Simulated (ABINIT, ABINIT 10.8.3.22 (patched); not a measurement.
**WN2 (P-6m2): changed settings of a GW run in ABINIT**

A base run on WN2 (P-6m2), then changed inputs.

Program: ABINIT 10.8.3.22 (patched build). Level of theory: LDA and many-body steps on it, plane waves. Results are calculated unless marked as measured.

### Step 1. The structure

It takes space group P-6m2 (No. 187, hexagonal). Conventional cell: a = 2.916 Å, b = 2.916 Å, c = 3.901 Å, α = 90.00°, β = 90.00°, γ = 120.00°. Nearest to W lie 6 N at 2.09 Å. Nearest to N lie 1 N at 1.42 Å and 3 W at 2.09 Å. Farther neighbours and most contacts between anions are not listed.

The cell and positions are those that the Materials Project relaxed with its own functionals (PBE, PBE+U or r2SCAN), kept fixed. Spin-orbit coupling is left out unless a step names it.

### Step 2. Screening, 3×3×4 mesh, 21 bands, screening to 87.1 eV

This step: ABINIT 10.8.3.22 (patched build); RPA screening on LDA, plane waves, norm-conserving pseudopotentials.

The RPA dielectric matrix is built and inverted for each q.

run.abi reads:

```
acell 3*1.0 Angstrom
rprim 
  2.916411721865 -0.000000000017 0.000000000000
  -1.458205860918 2.525686639039 0.000000000000
  0.000000000000 0.000000000000 3.901108730000
ntypat 2
znucl 74 7
natom 3
typat 1 2 2
xred 
  0.666666666667 0.333333333333 0.500000000000
  0.000000000000 -0.000000000000 0.818249040000
  0.000000000000 -0.000000000000 0.181750960000
pp_dirpath "pseudos"
pseudos "W.upf, N.upf"
ecut 36
ngkpt 3 3 4
nshiftk 1
shiftk 0 0 0
kptopt 1
chksymbreak 0
istwfk *1
occopt 1
irdwfk 1
optdriver 3
nband 21
ecuteps 3.2
inclvkb 2
awtr 1
symchi 1
indata_prefix "in"
outdata_prefix "out"
tmpdata_prefix "tmp"
```

Launch:

```bash
> abinit run.abi > log
```

What it wrote:

```text
.Version 10.8.3.22 of ABINIT. v10.8.2 released Aug 2026.

 Symmetries : space group P-6 m 2 (#187); Bravais hP (primitive hexag.)
[... echo of the input left out ...]
== DATASET  1 ==================================================================
-   mpi_nproc: 1, omp_nthreads: -1 (-1 if OMP is not activated)

--- !DatasetInfo
iteration_state: {dtset: 1, }
dimensions: {natom: 3, nkpt: 9, mband: 21, nsppol: 1, nspinor: 1, nspden: 1, mpw: 2041, }
cutoff_energies: {ecut:  36.0, pawecutdg:  -1.0, }
electrons: {nelect:   2.40000000E+01, charge:   0.00000000E+00, occopt:   1.00000000E+00, tsmear:   1.00000000E-02, }

 SCREENING: Calculation of the susceptibility and dielectric matrices

 Based on a program developped by R.W. Godby, V. Olevano, G. Onida, and L. Reining.
 Incorporated in ABINIT by V. Olevano, G.-M. Rignanese, and M. Torrent.
.Using double precision arithmetic ; gwpc =  8

[... cell and pseudopotentials left out ...]
--------------------------------------------------------------------------------

 ==== K-mesh for the wavefunctions ====
 Number of points in the irreducible wedge :     9
[... list of points left out ...]
 Together with 12 symmetry operations and time-reversal symmetry
 yields    36 points in the full Brillouin Zone.

 ==== Q-mesh for the screening function ====
 Number of points in the irreducible wedge :     9
[... list of points left out ...]
 Together with 12 symmetry operations and time-reversal symmetry
 yields    36 points in the full Brillouin Zone.

 setmesh: FFT mesh size selected  =    18x   18x   25
          total number of points  =         8100

 vcoul_init : cutoff-mode = AUXILIARY_FUNCTION
 q-points for optical limit:   1
     1)      0.000010    0.000020    0.000030

- screening: taking advantage of time-reversal symmetry
- Maximum band index for partially occupied states nbvw = 12
- Remaining bands to be divided among processors   nbcw = 9
- Number of bands treated by each node ~9

 Number of electrons calculated from density =   24.0000; Expected =   24.0000
 average of density, n =  0.123765
 r_s =    1.2448
 omega_plasma =   33.9355 [eV]

 calculating chi0 at frequencies [eV] :
  1    0.000000E+00    0.000000E+00
  2    0.000000E+00    3.393554E+01

--------------------------------------------------------------------------------
  q-point number  1        q = ( 0.000000, 0.000000, 0.000000) [r.l.u.]
--------------------------------------------------------------------------------
[... chi0 elements left out ...]
 For q-point:  0.000010 0.000020 0.000030
  dielectric constant =  17.0723
  dielectric constant without local fields =  18.3263

  Average fulfillment of the sum rule on Im[epsilon] for q-point    1 :     22.68  [%]
[... wings left out ...]
  q-point number  2        q = ( 0.333333, 0.000000, 0.000000) [r.l.u.]
--------------------------------------------------------------------------------
[... chi0 elements left out ...]
  Average fulfillment of the sum rule on Im[epsilon] for q-point    2 :     38.72  [%]

 [... 7 further q-points ...]
```

The job ended after 7.6 s (1 MPI rank of Arm Neoverse N1, shared host; peak memory 0.12 GiB).

Numbers from this step:

```yaml
eps_infinity_with_local_fields_on_this_mesh_along_the_program_s_q_direction: 17.07
the_same_without_local_fields: 18.33
plasma_frequency: 33.94 eV
plane_waves_in_the_screening_matrix: 53
```

Local fields lower ε∞ by 7 %. On a Γ-centred mesh this coarse the value itself is usually too large, while a short band sum pulls it down.

### Step 3. Base

The self-energy is evaluated for the states that the input lists, and the levels follow from it, in one-shot runs by the linearised quasiparticle equation.

This step: G0W0 on LDA, plane waves, norm-conserving pseudopotentials.

run.abi, as its differences from that of step 2:

```diff
@@ -24,8 +24,19 @@
 irdwfk 1
-optdriver 3
+optdriver 4
 nband 21
+gwcalctyp 0
+ecutsigx 36
+symsigma 1
+nkptgw 3
+kptgw 
+  0.3333333333 0.3333333333 0.5000000000
+  0.3333333333 0.3333333333 0.0000000000
+  0.0000000000 0.0000000000 0.0000000000
+bdgw 
+  11 14
+  11 14
+  10 14
 ecuteps 3.2
-inclvkb 2
-awtr 1
-symchi 1
+irdscr 1
+ppmodel 1
 indata_prefix "in"
```

Launch:

```bash
> abinit run.abi > log
```

What it wrote:

```text
.Version 10.8.3.22 of ABINIT. v10.8.2 released Aug 2026.

 Symmetries : space group P-6 m 2 (#187); Bravais hP (primitive hexag.)
[... echo of the input left out ...]
== DATASET  1 ==================================================================
-   mpi_nproc: 1, omp_nthreads: -1 (-1 if OMP is not activated)

--- !DatasetInfo
iteration_state: {dtset: 1, }
dimensions: {natom: 3, nkpt: 9, mband: 21, nsppol: 1, nspinor: 1, nspden: 1, mpw: 2041, }
cutoff_energies: {ecut:  36.0, pawecutdg:  -1.0, }
electrons: {nelect:   2.40000000E+01, charge:   0.00000000E+00, occopt:   1.00000000E+00, tsmear:   1.00000000E-02, }

 SIGMA: Calculation of the GW corrections

 Based on a program developped by R.W. Godby, V. Olevano, G. Onida, and L. Reining.
 Incorporated in ABINIT by V. Olevano, G.-M. Rignanese, and M. Torrent.
.Using double precision arithmetic ; gwpc =  8

[... cell and pseudopotentials left out ...]
--------------------------------------------------------------------------------

 ==== K-mesh for the wavefunctions ====
 Number of points in the irreducible wedge :     9
[... list of points left out ...]
 Together with 12 symmetry operations and time-reversal symmetry
 yields    36 points in the full Brillouin Zone.

 ==== Q-mesh for screening function ====
 Number of points in the irreducible wedge :     9
[... list of points left out ...]
 Together with 12 symmetry operations and time-reversal symmetry
 yields    36 points in the full Brillouin Zone.

 vcoul_init : cutoff-mode = AUXILIARY_FUNCTION
 q-points for optical limit:   1
     1)      0.000010    0.000020    0.000030
 setmesh: FFT mesh size selected  =    25x   25x   40
          total number of points  =        25000

 Number of electrons calculated from density =   24.0000; Expected =   24.0000
 average of density, n =  0.123765
 r_s =    1.2448
 omega_plasma =   33.9355 [eV]

 === KS Band Gaps ===
  >>>> For spin  1
   Minimum direct gap =   1.6519 [eV], located at k-point      :   0.3333  0.3333  0.5000
   Fundamental gap    =   1.2604 [eV], Top of valence bands at :   0.3333  0.3333  0.5000
                                       Bottom of conduction at :   0.3333  0.3333  0.0000
 SIGMA fundamental parameters:
 PLASMON POLE MODEL  1
 number of plane-waves for SigmaX                 2041
 number of plane-waves for SigmaC and W             53
 number of plane-waves for wavefunctions          2041
 number of bands                                    21
 number of independent spin polarizations            1
 number of spinorial components                      1
 number of k-points in IBZ                           9
 number of q-points in IBZ                           9
 number of symmetry operations                      12
 number of k-points in BZ                           36
 number of q-points in BZ                           36
 number of frequencies for dSigma/dE                 9
 frequency step for dSigma/dE [eV]                0.25
 number of omega for Sigma on real axis              0
 max omega for Sigma on real axis  [eV]           0.00
 zcut for avoiding poles [eV]                     0.10

 EPSILON^-1 parameters (SCR file):
 dimension of the eps^-1 matrix on file             53
 dimension of the eps^-1 matrix used                53
 number of plane-waves for wavefunctions          2041
 number of bands                                    21
 number of q-points in IBZ                           9
 number of frequencies                               2
 number of real frequencies                          1
 number of imag frequencies                          1

 matrix elements of self-energy operator (all in [eV])

 Perturbative Calculation

--- !SelfEnergy_ee
iteration_state: {dtset: 1, }
kpoint     : [   0.333,    0.333,    0.500, ]
spin       : 1
KS_gap     :    1.652
QP_gap     :    2.059
Delta_QP_KS:    0.407
data: !SigmaeeData |
     Band     E0 <VxcDFT>   SigX SigC(E0)      Z dSigC/dE  Sig(E)    E-E0       E
       11  10.580 -15.275 -17.954   3.815   0.804  -0.244 -14.362   0.912  11.492
       12  14.224 -17.990 -18.782   2.644   0.807  -0.239 -16.495   1.495  15.718
       13  15.875 -17.786 -12.303  -3.147   0.814  -0.228 -15.884   1.902  17.777
       14  16.050 -17.592 -12.518  -2.481   0.814  -0.229 -15.482   2.110  18.160

--- !SelfEnergy_ee
iteration_state: {dtset: 1, }
kpoint     : [   0.333,    0.333,    0.000, ]
spin       : 1
KS_gap     :    2.046
QP_gap     :    2.937
Delta_QP_KS:    0.892
data: !SigmaeeData |
     Band     E0 <VxcDFT>   SigX SigC(E0)      Z dSigC/dE  Sig(E)    E-E0       E
       11  12.821 -16.371 -17.254   2.646   0.815  -0.227 -14.934   1.436  14.258
       12  13.438 -17.775 -20.404   4.083   0.798  -0.253 -16.614   1.160  14.599
[...]
--- !SelfEnergy_ee
iteration_state: {dtset: 1, }
kpoint     : [   0.000,    0.000,    0.000, ]
spin       : 1
KS_gap     :    2.511
QP_gap     :    3.110
Delta_QP_KS:    0.598
data: !SigmaeeData |
     Band     E0 <VxcDFT>   SigX SigC(E0)      Z dSigC/dE  Sig(E)    E-E0       E
[...]
12  13.045 -16.557 -17.248   2.542   0.815  -0.227 -15.048   1.509  14.553
       13  15.556 -17.597 -12.717  -2.292   0.814  -0.228 -15.490   2.107  17.663
       14  15.556 -17.597 -12.717  -2.292   0.814  -0.228 -15.490   2.107  17.663

== END DATASET(S) ==============================================================
================================================================================

 -outvars: echo values of variables after computation  --------
           etotal      0.0000000000E+00
            nband          21
             nkpt           9
          spgroup         187
 [... the other variables as echoed above ...]

 Calculation completed.
```

Wall time 5.3 s (1 MPI rank); peak memory 0.12 GiB.

Numbers from this step:

| Quantity | Value |
| --- | --- |
| G0W0 gap on the points computed | 1.818 eV |
| starting gap on the mesh | 1.260 eV |
| k of the valence top | 0.3333, 0.3333, 0.5 |
| k of the conduction bottom | 0.3333, 0.3333, 0 |
| Z at the valence top | 0.807 |
| Z at the conduction bottom | 0.815 |
| least direct G0W0 gap on the computed points | 2.059 eV |

The gap on the mesh goes from 1.26 eV to 1.82 eV, a correction of +0.56 eV.

### Step 4. Exchange cutoff

run.abi, as its differences from that of step 3:

```diff
@@ -27,3 +27,3 @@
 gwcalctyp 0
-ecutsigx 36
+ecutsigx 5.4
 symsigma 1
```

Launch:

```bash
> abinit run.abi > log
```

What it wrote:

```text
.Version 10.8.3.22 of ABINIT. v10.8.2 released Aug 2026.

 Symmetries : space group P-6 m 2 (#187); Bravais hP (primitive hexag.)
[... echo of the input left out ...]
== DATASET  1 ==================================================================
-   mpi_nproc: 1, omp_nthreads: -1 (-1 if OMP is not activated)

--- !DatasetInfo
iteration_state: {dtset: 1, }
dimensions: {natom: 3, nkpt: 9, mband: 21, nsppol: 1, nspinor: 1, nspden: 1, mpw: 2041, }
cutoff_energies: {ecut:  36.0, pawecutdg:  -1.0, }
electrons: {nelect:   2.40000000E+01, charge:   0.00000000E+00, occopt:   1.00000000E+00, tsmear:   1.00000000E-02, }

 SIGMA: Calculation of the GW corrections

 Based on a program developped by R.W. Godby, V. Olevano, G. Onida, and L. Reining.
 Incorporated in ABINIT by V. Olevano, G.-M. Rignanese, and M. Torrent.
.Using double precision arithmetic ; gwpc =  8

[... cell and pseudopotentials left out ...]
--------------------------------------------------------------------------------

 ==== K-mesh for the wavefunctions ====
 Number of points in the irreducible wedge :     9
[... list of points left out ...]
 Together with 12 symmetry operations and time-reversal symmetry
 yields    36 points in the full Brillouin Zone.

 ==== Q-mesh for screening function ====
 Number of points in the irreducible wedge :     9
[... list of points left out ...]
 Together with 12 symmetry operations and time-reversal symmetry
 yields    36 points in the full Brillouin Zone.

 vcoul_init : cutoff-mode = AUXILIARY_FUNCTION
 q-points for optical limit:   1
     1)      0.000010    0.000020    0.000030
 setmesh: FFT mesh size selected  =    18x   18x   27
          total number of points  =         8748

 Number of electrons calculated from density =   24.0000; Expected =   24.0000
[...]
number of plane-waves for wavefunctions          2041
 number of bands                                    21
 number of q-points in IBZ                           9
 number of frequencies                               2
 number of real frequencies                          1
 number of imag frequencies                          1

 matrix elements of self-energy operator (all in [eV])

 Perturbative Calculation

--- !SelfEnergy_ee
iteration_state: {dtset: 1, }
kpoint     : [   0.333,    0.333,    0.500, ]
spin       : 1
KS_gap     :    1.652
QP_gap     :    2.005
Delta_QP_KS:    0.354
data: !SigmaeeData |
     Band     E0 <VxcDFT>   SigX SigC(E0)      Z dSigC/dE  Sig(E)    E-E0       E
       11  10.580 -15.275 -17.253   3.815   0.804  -0.244 -13.799   1.476  12.056
       12  14.224 -17.990 -17.727   2.644   0.807  -0.239 -15.644   2.346  16.570
       13  15.875 -17.786 -11.323  -3.147   0.814  -0.228 -15.086   2.700  18.575
[...]
--- !SelfEnergy_ee
iteration_state: {dtset: 1, }
kpoint     : [   0.333,    0.333,    0.000, ]
spin       : 1
KS_gap     :    2.046
QP_gap     :    3.110
Delta_QP_KS:    1.064
data: !SigmaeeData |
     Band     E0 <VxcDFT>   SigX SigC(E0)      Z dSigC/dE  Sig(E)    E-E0       E
[...]
--- !SelfEnergy_ee
iteration_state: {dtset: 1, }
kpoint     : [   0.000,    0.000,    0.000, ]
spin       : 1
KS_gap     :    2.511
QP_gap     :    3.251
Delta_QP_KS:    0.740
data: !SigmaeeData |
     Band     E0 <VxcDFT>   SigX SigC(E0)      Z dSigC/dE  Sig(E)    E-E0       E
[...]
13  15.556 -17.597 -11.642  -2.292   0.814  -0.228 -14.614   2.983  18.539
       14  15.556 -17.597 -11.642  -2.292   0.814  -0.228 -14.614   2.983  18.539

== END DATASET(S) ==============================================================
================================================================================

 -outvars: echo values of variables after computation  --------
           etotal      0.0000000000E+00
            nband          21
             nkpt           9
          spgroup         187
 [... the other variables as echoed above ...]

 Calculation completed.
```

Elapsed: 4.5 s, on 1 MPI rank; peak memory 0.12 GiB.

Numbers from this step:

* G0W0 gap on the points computed: 1.848 eV
* starting gap on the mesh: 1.260 eV
* k of the valence top: 0.3333, 0.3333, 0.5
* k of the conduction bottom: 0.3333, 0.3333, 0
* Z at the valence top: 0.807
* Z at the conduction bottom: 0.815
* least direct G0W0 gap on the computed points: 2.005 eV

### Step 5. Broadening of the poles

run.abi, as its differences from that of step 4:

```diff
@@ -27,3 +27,3 @@
 gwcalctyp 0
-ecutsigx 5.4
+ecutsigx 36
 symsigma 1
@@ -41,2 +41,3 @@
 ppmodel 1
+zcut 0.5 eV
 indata_prefix "in"
```

Launch:

```bash
> abinit run.abi > log
```

What it wrote:

```text
.Version 10.8.3.22 of ABINIT. v10.8.2 released Aug 2026.

 Symmetries : space group P-6 m 2 (#187); Bravais hP (primitive hexag.)
[... echo of the input left out ...]
== DATASET  1 ==================================================================
-   mpi_nproc: 1, omp_nthreads: -1 (-1 if OMP is not activated)

--- !DatasetInfo
iteration_state: {dtset: 1, }
dimensions: {natom: 3, nkpt: 9, mband: 21, nsppol: 1, nspinor: 1, nspden: 1, mpw: 2041, }
cutoff_energies: {ecut:  36.0, pawecutdg:  -1.0, }
[...]
Band     E0 <VxcDFT>   SigX SigC(E0)      Z dSigC/dE  Sig(E)    E-E0       E
[...]
13  15.556 -17.597 -12.717  -2.292   0.814  -0.228 -15.490   2.107  17.663
       14  15.556 -17.597 -12.717  -2.292   0.814  -0.228 -15.490   2.107  17.663

== END DATASET(S) ==============================================================
================================================================================

 -outvars: echo values of variables after computation  --------
           etotal      0.0000000000E+00
            nband          21
             nkpt           9
          spgroup         187
 [... the other variables as echoed above ...]

 Calculation completed.
```

The job ended after 5.2 s (1 MPI rank; peak memory 0.12 GiB).

Numbers from this step:

```
G0W0 gap on the points computed              : 1.818 eV
starting gap on the mesh                     : 1.260 eV
k of the valence top                         : 0.3333, 0.3333, 0.5
k of the conduction bottom                   : 0.3333, 0.3333, 0
least direct G0W0 gap on the computed points : 2.059 eV
```

Against G0W0 in ABINIT (3×3×4 mesh, 21 bands, screening to 87.1 eV, Godby-Needs plasmon pole), the gap moves by +0.000 eV.

(Part 1 of 2 ends here.)

[Paths, hosts, dates, memory and timing lines, banners, echoed tables and standing remarks are left out of the program output.]

[Logs are printed without paths, hosts, clocks, repeated set-up lines and the standing remarks that a program may print on its own settings, such as how far it seeks lower states.]

[Runs of the session that timed out or met a known fault of the program may be left out.]

[Hosts, paths, dates, database ids (printed as entryN), source tags and the programs' standing remarks are cut or masked in the printed files.]

[G0W0 gaps are taken among the corrected bands and points alone; a level outside them can change the order at an edge.]

[Where the unnamed code stands beside ABINIT at settings called matched, ABINIT's density can come from a denser mesh and the files from another edition; pairs whose starting gaps differed by over 0.03 eV were left out, so agreement reads better than it is.]
